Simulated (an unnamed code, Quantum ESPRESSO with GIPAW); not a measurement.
# From a shielding tensor to span, skew and asymmetry: 13C in LiBC4N4

A GIPAW calculation (PBE, plane-wave PAW, Quantum ESPRESSO with GIPAW in a patched development version; no macroscopic shape term) gives this shielding tensor, in ppm and Cartesian axes, for one C site of LiBC4N4 (atom 5; CNB; site symmetry 3m):

```
     41.87      116.09      116.09
    116.09       41.87      116.09
    116.09      116.09       41.87
```

The cell is the P-43m form of a database entry, atoms relaxed, static and at 0 K.

To turn shieldings into shifts, lines fitted to measured solids are used. 13C: δ = (172.7 − σ) / 1.041, zero at TMS, fitted to 5 measured values, from C, C3H4O4 and SiC, with a scatter of 1.3 ppm r.m.s., with σ taken with the shape term of a sphere (5.8 ppm here). Kinds of site that fitted badly were split off after the misses were seen, so the scatter is that of the points kept.

**Task.** Find the isotropic shielding, the principal values, span and skew, and the reduced anisotropy and asymmetry, and turn them into shifts.

1. The isotropic value is a third of the trace: (41.87 + 41.87 + 41.87) / 3 = 41.9 ppm.

2. Line positions depend to first order on the symmetric part alone, (σ + σᵀ)/2, which here differs from the tensor by rounding at most. Less the isotropic value it is

```
      0.00      116.09      116.09
    116.09        0.00      116.09
    116.09      116.09        0.00
```

3. For this traceless matrix D, let p = tr(D²)/6 = 13477 and q = det(D)/2 = 1564532. With φ = arccos(q / p^(3/2)) / 3 = 0.00°, the eigenvalues are 2√p cos(φ + 120°·m): 232.2, -116.1 and -116.1. So σ11 = -74.2, σ22 = -74.2 and σ33 = 274.1 ppm.

4. Span Ω = σ33 − σ11 = 348.3 ppm. Skew κ = 3(σ_iso − σ22)/Ω = 1.00.

5. In the Haeberlen order, zz is the value farthest from σ_iso (274.1), yy the nearest (-74.2). The reduced anisotropy is σ_zz − σ_iso = 232.2 ppm and η = (σ_yy − σ_xx)/(σ_zz − σ_iso) = 0.00. η = 0 and κ = ±1 follow from the axis through the site.

6. On the shift scale δ = (172.7 − σ − 5.8) / 1.041: δ_iso = 120.1 ppm, δ11 = 231.6, δ22 = 231.6, δ33 = -102.9 ppm. From the shielding alone, a static powder pattern of a rigid site has its edges at δ11 and δ33 and its peak at δ22. The line's scatter, 1.3 ppm, is the least error to expect on δ_iso. The slope was fitted to isotropic values, so its use on principal values is an assumption. The sphere's term is a rough estimate taken as isotropic; its anisotropy can move the principal values by a few ppm, most in hexagonal and trigonal cells, where this build's susceptibility is unreliable.

Wall times in the study that this comes from, which may hold more runs than are used here (PBE, LiBC4N4, 10 atoms, k-mesh 4×4×4, cutoff 55 Ry), all on 4 MPI ranks of Arm Neoverse V2, shared host:

| program | run | wall time |
| --- | --- | --- |
| Quantum ESPRESSO | SCF | 22 s |
| Quantum ESPRESSO's gipaw.x | NMR shieldings | 3 min |

Each time is that of one step. Some steps read the files of earlier runs, which need not all be listed here.

[Banner, clock, file and message-heading lines were taken out of the pw.x and gipaw.x logs.]

[Logs are printed without paths, hosts, clocks, repeated set-up lines and the standing remarks that a program may print on its own settings, such as how far it seeks lower states.]

[Hosts, paths, dates, database ids (printed as entryN), source tags and the programs' standing remarks are cut or masked in the printed files.]

[This study's Quantum ESPRESSO runs used a patched development version (8.0dev).]
